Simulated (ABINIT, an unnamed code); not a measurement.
# Aluminum: heat capacity C_V against temperature, fitted and tested on a withheld row

System: Aluminum, 1 Al in the cell, space group Fm-3m. Cell as run: a = 2.856, b = 2.856, c = 2.856 Å, angles 60.0, 60.0, 60.0°, 1 atoms.

Method: DFT PBE, scalar-relativistic, plane waves, PseudoDojo norm-conserving pseudopotentials (ABINIT 10.8.3). Settings shared by all rows: cutoff 16 Ha, 12×12×12 k-mesh, nonlocal form Legendre, Gaussian occupations, smearing width 0.01 Ha, 4×4×4 q-mesh, DOS mesh 19×19×19. λ is 0.44 by tetrahedra on the dense mesh and 0.43 by the unnamed code's sums without a broadening; neither is converged in the meshes. These are harmonic frequencies at zero temperature: anharmonic shifts and linewidths and thermal expansion are left out. The cutoff lies under the value recommended for these files.

Harmonic thermodynamic functions per atom, summed over the density of states scaled to three modes an atom; melting is ignored.

Results; the value marked ? is withheld:

```
temperature (K)  heat capacity C_V (J/mol-atom/K)
              0                              0.00
             50                              3.64
            100                             12.69
            200                             20.55
            300                             22.83
            400                             23.72
            500                             24.15
            600                             24.39
            700                             24.53
            800                             24.63
            900                             24.69
           1000                                 ?
```

**Question.** What heat capacity C_V should the row at temperature = 1000 K hold? Fit a suitable law to the other rows.

**Law.** At high temperature the harmonic heat capacity approaches 3R as C_V = 3R (1 − Θ²/20T² + b/T⁴), a parabola in 1/T², with Θ the second-moment Debye temperature. Only rows above 0.85 × 3R are used. In symbols, C_V = c0 + c1 w + c2 w², w = 10⁴/T², with heat capacity C_V in J/mol-atom/K.

**Fit.** Least squares on 7 rows gives c0 = 24.9393, c1 = -20.1522 and c2 = 10.499.

```
temperature (K)         w  computed     fit  computed − fit
            300   0.11111     22.83  22.830           0.000
            400    0.0625     23.72  23.721          -0.001
            500      0.04     24.15  24.150           0.000
            600  0.027778     24.39  24.388           0.002
            700  0.020408     24.53  24.532          -0.002
            800  0.015625     24.63  24.627           0.003
            900  0.012346     24.69  24.692          -0.002
```

The intercept, 24.94, stands against 3R = 24.94 J/(mol K). From the linear term, Θ = √(−20 × 10⁴ c1 / c0) = 402 K.

**Prediction.** At temperature = 1000 K, w = 0.01, so the law predicts 24.739 J/mol-atom/K. The computed value is 24.74 J/mol-atom/K, within one unit of its last digit of the prediction. The row lies beyond the fitted rows, so this is an extrapolation. The miss is of the size of the rounding of the printed values.

Measured cost of this study's runs, whether or not they are used above (ABINIT, PBE, Al, 1 atom, k-mesh 12×12×12, cutoff 16 Ha), on shared hosts:

| run | q-mesh | hardware | wall time |
| --- | --- | --- | --- |
| single point | – | 2 MPI ranks of Intel Xeon 6975P-C (Granite Rapids) | 2.3 s |
| phonons by linear response | 4×4×4 | 2 MPI ranks of Intel Xeon 6975P-C (Granite Rapids) | 3.1 min |
| phonon density of states | 4×4×4 | 1 thread of Intel Xeon 6975P-C (Granite Rapids) | 0.77 s |

Each time is that of one step. Some steps read the files of earlier runs, which need not all be listed here.

[Host names and launcher messages were left out of these logs when they were recorded.]

[Logs are printed without paths, hosts, clocks, repeated set-up lines and the standing remarks that a program may print on its own settings, such as how far it seeks lower states.]

[Hosts, paths, dates, database ids (printed as entryN), source tags and the programs' standing remarks are cut or masked in the printed files.]
